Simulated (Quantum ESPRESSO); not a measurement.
Two runs for the Ti K edge of atom 2 in LaTiO3 (Pm-3m). Run A: Quantum ESPRESSO XSpectra, PBEsol, excited-electron core hole (neutral cell), 10-atom cell with 5.5 Å between holes, 6×6×6 k points, dipole transitions, Lorentzian half width 0.4 eV, without spin-orbit coupling. Run B differs in one choice.

Energy from the energy zero of the input (xe0, at the border of filled and empty states); intensity scaled to a mean of 1 over the first 20 eV:

```tsv
E (eV)	A	B
-2.0	0.02	0.03
-1.0	0.02	0.03
0.0	0.04	0.05
1.0	0.08	0.09
2.0	0.13	0.15
3.0	0.18	0.20
4.0	0.32	0.34
5.0	0.29	0.31
6.0	0.12	0.21
7.0	0.12	0.24
8.0	0.15	0.33
9.0	0.21	0.49
10.0	0.40	0.76
11.0	0.82	1.18
12.0	2.11	1.62
13.0	2.49	1.86
14.0	2.50	1.93
15.0	2.02	1.91
16.0	1.75	1.89
17.0	2.19	1.88
18.0	1.77	1.87
19.0	1.38	1.88
20.0	2.17	1.91
21.0	2.12	1.93
22.0	2.16	1.94
23.0	2.15	1.94
24.0	1.91	1.93
25.0	2.08	1.92
26.0	1.89	1.92
27.0	2.24	1.92
28.0	2.05	1.91
29.0	2.16	1.90
30.0	2.29	1.88
31.0	1.94	1.85
32.0	1.95	1.81
```

**Question.** What was changed?
a) the volume of the cell
b) the radius of the reconstruction
c) the broadening
d) the size of the supercell

(c): run B changes the broadening from Lorentzian half width 0.4 eV to Lorentzian half width 0.47 eV up to 4 eV, rising linearly to 4 eV at 25 eV. The scaled spectrum changes by 17 % r.m.s. Another feature, at 22.4 eV (1.94), becomes the highest below 24 eV; the one at 13.0 eV (2.50) is now at 14.0 eV (1.93). Other settings could leave a like mark; this is the one that was changed.

Measured cost of this study's runs, whether or not they are used above (PBEsol, LaTiO3, cutoff 75 Ry), on shared hosts:

| program | run | atoms | k-mesh | core hole | hardware | wall time |
| --- | --- | --- | --- | --- | --- | --- |
| Quantum ESPRESSO's pw.x | SCF | 5 | 7×7×7 | – | 4 MPI ranks of Arm Neoverse V2 | 38 s |
| Quantum ESPRESSO's pw.x | SCF | 10 | 7×7×7 | XCH | 4 MPI ranks of Arm Neoverse V2 | 4.4 min |
| Quantum ESPRESSO's xspectra.x | absorption spectrum | 10 | 6×6×6 | XCH | 4 MPI ranks of Arm Neoverse V2 | 4.4 min |
| Quantum ESPRESSO's xspectra.x | a stored spectrum broadened anew | 10 | 6×6×6 | XCH | 1 thread of Arm Neoverse V2 | 3 s |

Each time is that of one step. Some steps read the files of earlier runs, which need not all be listed here.

[Banner, clock and machine lines of the logs are left out without a mark of their own.]

[Logs are printed without paths, hosts, clocks, repeated set-up lines and the standing remarks that a program may print on its own settings, such as how far it seeks lower states.]

[Hosts, paths, dates, database ids (printed as entryN), source tags and the programs' standing remarks are cut or masked in the printed files.]

[Lists of maxima count a maximum above −3 eV only where it reaches 4 % of the highest in the window and stands out from its surroundings by 2 % of it (1.5 % where it reaches 55 %); shoulders and weaker maxima are passed over, and of the rest the first, up to two pre-edge ones and the few strongest are named.]

[This study's Quantum ESPRESSO runs used version 7.5.]
